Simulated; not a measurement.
# Simulated XPS, UPS and emission spectra of MgSe, part 2 of 3

What would valence photoemission of MgSe look like, and what sets its shape?

DFT, PBEsol, plane-wave PAW, default files, scalar-relativistic (the session's first sound run).

So far. Step 2 (Self-consistent run, DOS and bands): At this level the gap is 1.78 eV on the path.

The database entry behind the starting cell differs from later determinations by our own check (0.1 to 0.3 % short, probably kX units), so it need not match the best structure at ambient conditions.

## Step 5: With RPBE

This step: DFT, RPBE, plane-wave PAW, default files, scalar-relativistic.

The run is repeated with RPBE on the same cell, to see how much the levels hang on the functional.

The input, input.yaml:

```yaml
crystal:
  lattice:
    - [0.0, 2.7255, 2.7255]
    - [2.7255, 0.0, 2.7255]
    - [2.7255, 2.7255, 0.0]
  atoms:
    - { symbol: Se, position: [0.5, 0.5, 0.5] }
    - { symbol: Mg, position: [0.0, 0.0, 0.0] }
kpoints:
  mp_grid: { grid: [10, 10, 10] }
  band_path:
    path:
      - [[0.0, 0.0, 0.0], [0.5, 0.0, 0.5], [0.625, 0.25, 0.625]]
      - [[0.375, 0.375, 0.75], [0.0, 0.0, 0.0], [0.5, 0.5, 0.5], [0.5, 0.25, 0.75], [0.5, 0.0, 0.5]]
    npoints: 15
scf:
  occupations: { method: fermi_dirac, width: 0.02 }
  n_extra_bands: 8
hamiltonian:
  xc: rpbe
  pseudopotentials: { kind: paw }
output:
  forces: true
  stress: true
  dos:
    projected: true
    de: 0.05
    e_range: [-36, 12]
    nscf_kmesh: { grid: [16, 16, 16] }
  fatbands: true
```

Command:

```console
$ dft run input.yaml --threads 2 --pin off --max-ram 4096MiB --backend cpu --events-out ev --progress --plain --runs-dir out
```

Elapsed: 4.6 s, on 2 threads of Arm Neoverse V1, shared host; peak memory 0.32 GiB; 8.9 s of CPU time.

This step gave:

```
free energy                                    : -7404.1459 eV
Fermi energy                                   : 8.849 eV
pressure                                       : 3.926 GPa
gap on the k-mesh                              : 1.959 eV
share of occupied states in no projected shell : 0.0181 of the occupied states in the window
gap on the path                                : 1.959 eV
least direct gap on the path                   : 2.763 eV
```

The electronic bands at the labelled points (eV, zero at the valence-band maximum; v1 is the highest filled band, c1 the lowest empty one):

```csv
point,v4,v3,v2,v1,c1,c2
Γ,-12.91,0.00,0.00,0.00,2.76,7.46
0.47 of the way,-12.34,-2.52,-0.94,-0.94,4.41,5.32
X,-11.47,-4.24,-1.77,-1.77,1.96,4.02
0.53 of the way,-11.46,-4.09,-2.42,-1.67,2.49,4.74
U,-11.47,-3.75,-3.30,-1.43,3.17,6.34
jump to K,-11.47,-3.75,-3.30,-1.43,3.17,6.34
0.53 of the way,-12.29,-3.02,-1.39,-0.23,5.35,6.68
Γ,-12.91,0.00,0.00,0.00,2.76,7.46
0.53 of the way,-12.37,-3.19,-0.35,-0.35,4.22,7.04
L,-11.79,-4.91,-0.58,-0.58,3.92,6.20
0.47 of the way,-11.64,-4.46,-2.08,-1.12,4.93,5.39
W,-11.44,-3.29,-3.29,-2.51,4.66,7.10
0.47 of the way,-11.45,-3.96,-2.40,-2.23,3.18,5.25
X,-11.47,-4.24,-1.77,-1.77,1.96,4.02
```

Of the projections kept (Se s, Se p, Mg s, not projected), the largest for each band there; the rest of the weight can lie on other orbitals:

```csv
point,v4,v3,v2,v1,c1,c2
Γ,Se s 0.62,Se p 0.99,Se p 0.99,Se p 0.99,Mg s 0.62,not projected 1.00
X,Se s 0.95,Se p 0.98,Se p 0.97,Se p 0.97,Mg s 0.93,not projected 1.00
U,Se s 0.99,Se p 0.98,Se p 0.81,Se p 0.97,Mg s 0.61,not projected 0.79
K,Se s 0.99,Se p 0.98,Se p 0.81,Se p 0.97,Mg s 0.61,not projected 0.79
Γ,Se s 0.62,Se p 0.99,Se p 0.99,Se p 0.99,Mg s 0.62,not projected 1.00
L,Se s 0.99,Se p 0.72,Se p 0.99,Se p 0.99,not projected 0.99,not projected 1.00
```

The DOS has structure finer than the step of the table below, so its rows give means over 1 eV, whole bins alone (the curve runs from -14.4 to 11.0 eV). Peaks (eV: height): total -11.5: 3.46, -3.9: 2.83, 4.6: 2.15, 6.0: 1.95; Se 4p -3.9: 2.35, -0.7: 1.87; Se 4s -11.5: 3.38; Mg 3s -12.1: 0.165, -3.9: 0.380, 4.6: 0.707, 9.0: 0.161; Mg 3p* 6.0: 1.70, 6.9: 1.59, 7.7: 1.41, 8.8: 1.34.

* holds the states left over by the projection beside any projected weight of its own. Table of DOS by E, zero at the valence-band maximum; means over each step; values in states/eV/cell:

```csv
E (eV),total,Se 4p,Se 4s,Mg 3s,Mg 3p*
-13,0.124,8.1e-4,0.0839,0.0390,3.5e-6
-12,1.64,0.0147,1.49,0.136,0.00549
-11,0.232,7.0e-4,0.226,0.00393,9.8e-4
-10,0,0,0,0,0
-9,0,0,0,0,0
-8,0,0,0,0,0
-7,0,0,0,0,0
-6,0,0,0,0,0
-5,0.147,0.109,0.00138,0.0362,5.1e-4
-4,1.42,1.16,0.0365,0.213,0.0142
-3,0.803,0.695,0.0270,0.0617,0.0195
-2,1.42,1.31,0.0137,0.0546,0.0457
-1,1.81,1.74,0.00492,0.0148,0.0520
0,0.391,0.383,5.1e-4,5.4e-4,0.00699
1,0,0,0,0,0
2,0.0397,0.00200,0.00165,0.0336,0.00246
3,0.273,0.0292,0.0111,0.186,0.0470
4,0.872,0.103,0.0343,0.374,0.360
5,1.11,0.101,0.0365,0.283,0.694
6,1.34,0.0623,0.00530,0.112,1.16
7,1.44,0.0453,0.00753,0.0725,1.31
8,1.32,0.0479,0.00794,0.0774,1.18
9,1.35,0.0678,0.00521,0.138,1.14
10,0.906,0.0257,0.00189,0.0438,0.835
```

This run's widths, added to any smearing of the DOS itself: Gaussian 0.6 eV, Lorentzian 0.05 eV plus 0.05 an eV of depth. Intensity against binding energy, zero at the valence-band maximum; values in % of the maximum within 13 eV:

```csv
binding energy (eV),21.2 eV,100 eV,900 eV,1486.7 eV,9251.7 eV
-1,1.03,0.627,1.14,1.08,0.394
0,22.8,10.8,22.7,21.3,6.21
1,99.6,47.8,99.5,93.2,27.0
2,74.3,38.4,75.7,71.0,21.3
3,44.0,25.8,47.0,44.2,14.6
4,65.9,41.3,71.1,66.8,21.6
5,9.07,6.34,10.1,9.52,3.21
6,1.25,1.28,1.80,1.76,0.904
7,0.570,1.10,1.29,1.32,0.927
8,0.338,1.41,1.46,1.54,1.31
9,0.227,2.40,2.30,2.48,2.33
10,0.163,5.89,5.44,5.95,5.84
11,-,36.3,33.2,36.5,36.5
12,-,87.5,79.2,86.8,86.4
13,-,18.8,16.6,18.1,17.8
14,-,4.18,3.77,4.11,4.03
```

Spectra as before, but with a recipe of its own (widths, and in some runs the light), which changes peak heights and what is resolved: Gaussian 0.6 eV, Lorentzian 0.05 eV plus 0.05 times the binding energy, unpolarised light, analyser at 90°, Fermi edge at 77 K; some photon energies differ too.

The two runs compared:

```csv
quantity,this run,base run,difference
gap on the path (eV),1.9592,1.7751,0.184
least direct gap on the path (eV),2.7629,2.4993,0.264
gap on the k-mesh (eV),1.9592,1.7751,0.184
```

The two runs differ clearly in the least direct gap on the path: 2.76 eV against 2.50 eV.

At this level the gap is 1.96 eV on the path.

## Step 6: With r²SCAN

This step: DFT, r2SCAN, plane-wave PAW, default files, scalar-relativistic.

The run is repeated with r²SCAN on the same cell, to see how much the levels hang on the functional.

input.yaml: that of step 5 with these lines changed.

```diff
@@ -19,3 +19,3 @@
 hamiltonian:
-  xc: rpbe
+  xc: r2scan
   pseudopotentials: { kind: paw }
```

Elapsed: 8.4 s, on 2 threads; peak memory 0.44 GiB; 16 s of CPU time.

Numbers from this step:

```yaml
free_energy: -7407.4549 eV
fermi_energy: 8.764 eV
pressure: 0.7861 GPa
gap_on_the_k_mesh: 2.498 eV
share_of_occupied_states_in_no_projected_shell: 0.0161 of the occupied states in the window
gap_on_the_path: 2.498 eV
least_direct_gap_on_the_path: 3.523 eV
```

Electronic bands along the path, in eV, zero at the valence-band maximum; v1 is the highest filled band, c1 the lowest empty one:

```csv
point,v4,v3,v2,v1,c1,c2
Γ,-13.39,0.00,0.00,0.00,3.52,8.03
0.47 of the way,-12.80,-2.49,-0.96,-0.96,5.01,5.87
X,-11.89,-4.32,-1.82,-1.82,2.50,4.52
0.53 of the way,-11.88,-4.17,-2.45,-1.72,3.02,5.26
U,-11.89,-3.82,-3.33,-1.47,3.71,6.92
jump to K,-11.89,-3.82,-3.33,-1.47,3.71,6.92
0.53 of the way,-12.74,-3.01,-1.40,-0.25,6.04,7.32
Γ,-13.39,0.00,0.00,0.00,3.52,8.03
0.53 of the way,-12.82,-3.19,-0.37,-0.37,4.88,7.61
L,-12.22,-4.97,-0.61,-0.61,4.53,6.74
0.47 of the way,-12.07,-4.51,-2.10,-1.15,5.49,6.00
W,-11.85,-3.35,-3.35,-2.51,5.20,7.76
0.47 of the way,-11.87,-4.03,-2.44,-2.24,3.71,5.79
X,-11.89,-4.32,-1.82,-1.82,2.50,4.52
```

Of the projections kept (Se s, Se p, Mg s, not projected), the largest for each band there; the rest of the weight can lie on other orbitals:

```csv
point,v4,v3,v2,v1,c1,c2
Γ,Se s 0.62,Se p 0.99,Se p 0.99,Se p 0.99,Mg s 0.62,not projected 1.00
X,Se s 0.95,Se p 0.99,Se p 0.98,Se p 0.98,Mg s 0.93,not projected 1.00
U,Se s 0.98,Se p 0.98,Se p 0.82,Se p 0.97,Mg s 0.61,not projected 0.80
K,Se s 0.98,Se p 0.98,Se p 0.82,Se p 0.97,Mg s 0.61,not projected 0.80
Γ,Se s 0.62,Se p 0.99,Se p 0.99,Se p 0.99,Mg s 0.62,not projected 1.00
L,Se s 0.99,Se p 0.74,Se p 0.99,Se p 0.99,not projected 0.99,not projected 1.00
```

Side by side:

```csv
quantity,this run,base run,difference
gap on the path (eV),2.4982,1.7751,0.723
least direct gap on the path (eV),3.5231,2.4993,1.02
gap on the k-mesh (eV),2.4982,1.7751,0.723
```

One result that differs is the least direct gap on the path, 3.52 eV against 2.50 eV.

At this level the gap is 2.50 eV on the path.

## Step 7: Another volume

This step: DFT, PBEsol, plane-wave PAW, default files, scalar-relativistic.

A changed volume shows how band widths and levels follow the bond length.

The cell differs from the one that the last finished run ended in (a 3.854 → 3.802 Å, b 3.854 → 3.802 Å, c 3.854 → 3.802 Å).

input.yaml: that of step 6 with these lines changed.

```diff
@@ -2,5 +2,5 @@
   lattice:
-    - [0.0, 2.7255, 2.7255]
-    - [2.7255, 0.0, 2.7255]
-    - [2.7255, 2.7255, 0.0]
+    - [0.0, 2.6886644034, 2.6886644034]
+    - [2.6886644034, 0.0, 2.6886644034]
+    - [2.6886644034, 2.6886644034, 0.0]
   atoms:
@@ -19,3 +19,3 @@
 hamiltonian:
-  xc: r2scan
+  xc: pbesol
   pseudopotentials: { kind: paw }
```

Wall time 4.5 s (2 threads); peak memory 0.32 GiB; 8.6 s of CPU time.

Numbers from this step:

| Property | Result |
| --- | --- |
| free energy | -7338.7709 eV |
| Fermi energy | 9.138 eV |
| pressure | 2.818 GPa |
| gap on the k-mesh | 1.838 eV |
| share of occupied states in no projected shell | 0.019 of the occupied states in the window |
| gap on the path | 1.838 eV |
| least direct gap on the path | 2.777 eV |

The electronic bands at the labelled points (eV, zero at the valence-band maximum; v1 is the highest filled band, c1 the lowest empty one):

```csv
point,v4,v3,v2,v1,c1,c2
Γ,-13.21,0.00,0.00,0.00,2.78,7.34
0.53 of the way,-12.43,-3.06,-1.21,-1.21,3.91,4.77
X,-11.63,-4.53,-1.90,-1.90,1.84,3.73
0.53 of the way,-11.62,-4.38,-2.60,-1.79,2.38,4.51
U,-11.63,-4.02,-3.53,-1.54,3.04,6.26
jump to K,-11.63,-4.02,-3.53,-1.54,3.04,6.26
0.47 of the way,-12.36,-3.58,-1.88,-0.38,5.40,6.57
Γ,-13.21,0.00,0.00,0.00,2.78,7.34
0.53 of the way,-12.61,-3.39,-0.38,-0.38,4.13,6.97
L,-11.98,-5.21,-0.64,-0.64,3.76,6.11
0.47 of the way,-11.81,-4.74,-2.25,-1.22,4.86,5.30
W,-11.59,-3.54,-3.54,-2.69,4.69,7.08
0.47 of the way,-11.60,-4.24,-2.58,-2.39,3.12,5.05
X,-11.63,-4.53,-1.90,-1.90,1.84,3.73
```

Of the projections kept (Se s, Se p, Mg s, not projected), the largest for each band there; the rest of the weight can lie on other orbitals:

```csv
point,v4,v3,v2,v1,c1,c2
Γ,Se s 0.60,Se p 0.99,Se p 0.99,Se p 0.99,Mg s 0.60,not projected 1.00
X,Se s 0.95,Se p 0.98,Se p 0.97,Se p 0.97,Mg s 0.93,not projected 1.00
U,Se s 0.99,Se p 0.98,Se p 0.81,Se p 0.97,Mg s 0.60,not projected 0.78
K,Se s 0.99,Se p 0.98,Se p 0.81,Se p 0.97,Mg s 0.60,not projected 0.78
Γ,Se s 0.60,Se p 0.99,Se p 0.99,Se p 0.99,Mg s 0.60,not projected 1.00
L,Se s 0.99,Se p 0.72,Se p 0.99,Se p 0.99,not projected 0.99,not projected 1.00
```

The DOS has structure finer than the step of the table below, so its rows give means over 1 eV, whole bins alone (the curve runs from -14.7 to 11.1 eV). Peaks (eV: height): total -11.7: 3.29, -4.2: 2.87, 4.5: 2.08, 5.9: 1.77; Se 4p -4.2: 2.40, -0.8: 1.71; Se 4s -11.7: 3.19; Mg 3s -12.3: 0.158, -4.2: 0.373, 4.5: 0.671, 8.9: 0.145; Mg 3p* 5.9: 1.57, 6.9: 1.52, 7.9: 1.33, 8.9: 1.29.

* holds the states left over by the projection beside any projected weight of its own. DOS against E, zero at the valence-band maximum; means over each step; values in states/eV/cell:

```csv
E (eV),total,Se 4p,Se 4s,Mg 3s,Mg 3p*
-14,0,0,0,0,0
-13,0.272,0.00288,0.190,0.0786,1.5e-5
-12,1.72,0.0162,1.59,0.110,0.00526
-11,0.00523,8.6e-6,0.00511,8.8e-5,2.0e-5
-10,0,0,0,0,0
-9,0,0,0,0,0
-8,0,0,0,0,0
-7,0,0,0,0,0
-6,0,0,0,0,0
-5,0.359,0.270,0.00544,0.0808,0.00187
-4,1.32,1.08,0.0443,0.180,0.0151
-3,0.869,0.766,0.0247,0.0540,0.0251
-2,1.46,1.34,0.0129,0.0525,0.0497
-1,1.66,1.59,0.00467,0.0117,0.0494
0,0.333,0.326,4.9e-4,4.8e-4,0.00612
1,0,0,0,0,0
2,0.0546,0.00315,0.00232,0.0452,0.00397
3,0.295,0.0321,0.0115,0.192,0.0594
4,0.990,0.106,0.0361,0.372,0.476
5,1.05,0.0926,0.0347,0.246,0.677
6,1.33,0.0631,0.00554,0.108,1.15
7,1.40,0.0471,0.00834,0.0744,1.27
8,1.25,0.0476,0.00836,0.0758,1.12
9,1.31,0.0650,0.00570,0.129,1.11
10,0.929,0.0311,0.00230,0.0569,0.838
```

This run's widths, added to any smearing of the DOS itself: Gaussian 0.3 eV, Lorentzian 0.2 eV. Intensity against binding energy, zero at the valence-band maximum; values in % of the maximum within 13 eV:

```csv
binding energy (eV),21.2 eV,100 eV,1486.7 eV,5414.7 eV
-1,1.84,0.834,1.05,0.545
0,19.2,8.34,10.7,5.45
1,99.4,43.4,55.4,28.2
2,85.2,38.7,48.2,24.8
3,51.0,24.5,29.9,15.8
4,74.2,38.1,44.7,23.8
5,19.5,10.5,11.7,6.08
6,1.59,0.887,1.02,0.576
7,0.713,0.478,0.543,0.343
8,0.427,0.407,0.446,0.326
9,0.289,0.499,0.524,0.442
10,0.211,0.947,0.961,0.900
11,-,4.49,4.50,4.45
12,-,85.5,84.9,84.6
13,-,12.8,11.8,11.4
14,-,0.977,0.953,0.918
```

Spectra as before, but with a recipe of its own (widths, and in some runs the light), which changes peak heights and what is resolved: Gaussian 0.3 eV, Lorentzian 0.2 eV plus 0 times the binding energy, unpolarised light, analyser at 45°, Fermi edge at 77 K; some photon energies differ too.

Side by side:

```csv
quantity,this run,base run,difference
gap on the path (eV),1.8384,1.7751,0.0633
least direct gap on the path (eV),2.7774,2.4993,0.278
gap on the k-mesh (eV),1.8384,1.7751,0.0633
```

The two runs differ clearly in the least direct gap on the path: 2.78 eV against 2.50 eV.

## Step 8: Other settings

This step: DFT, PBEsol, plane-wave PAW, default files, with spin-orbit coupling; changed: hamiltonian.pseudopotentials = {"kind": "paw_fr"}, magnetization = {"noncollinear": true, "spin_orbit": true}, hamiltonian.dispersion = "d4".

Some settings are changed to see whether the read-outs move.

The input, input.yaml:

```yaml
crystal:
  lattice:
    - [0.0, 2.7255, 2.7255]
    - [2.7255, 0.0, 2.7255]
    - [2.7255, 2.7255, 0.0]
  atoms:
    - { symbol: Se, position: [0.5, 0.5, 0.5] }
    - { symbol: Mg, position: [0.0, 0.0, 0.0] }
kpoints:
  mp_grid: { grid: [10, 10, 10] }
scf:
  occupations: { method: fermi_dirac, width: 0.02 }
  n_extra_bands: 8
hamiltonian:
  xc: pbesol
  pseudopotentials: { kind: paw_fr }
  dispersion: d4
output:
  forces: true
  stress: true
  dos:
    projected: true
    de: 0.05
    e_range: [-36, 12]
    nscf_kmesh: { grid: [16, 16, 16] }
magnetization:
  noncollinear: true
  spin_orbit: true
```

The job ended after 25 s (2 threads; peak memory 0.47 GiB).

This step gave:

| Property | Result |
| --- | --- |
| free energy | -7339.3257 eV |
| Fermi energy | 8.630 eV |
| pressure | -1.348 GPa |
| gap on the k-mesh | 1.635 eV |
| share of occupied states in no projected shell | 0.0191 of the occupied states in the window |

(Part 2 of 3 ends here.)

[Logs are printed without paths, hosts, clocks, repeated set-up lines and the standing remarks that a program may print on its own settings, such as how far it seeks lower states.]

[Hosts, paths, dates, database ids (printed as entryN), source tags and the programs' standing remarks are cut or masked in the printed files.]

[Maps of the electrostatic potential energy from the program leave out the sawtooth potential of an applied field or a dipole correction, so their vacuum need not be flat; work functions include it.]

[Peak lists hold at most the 14 tallest peaks of each spectrum; further lines can be left out.]
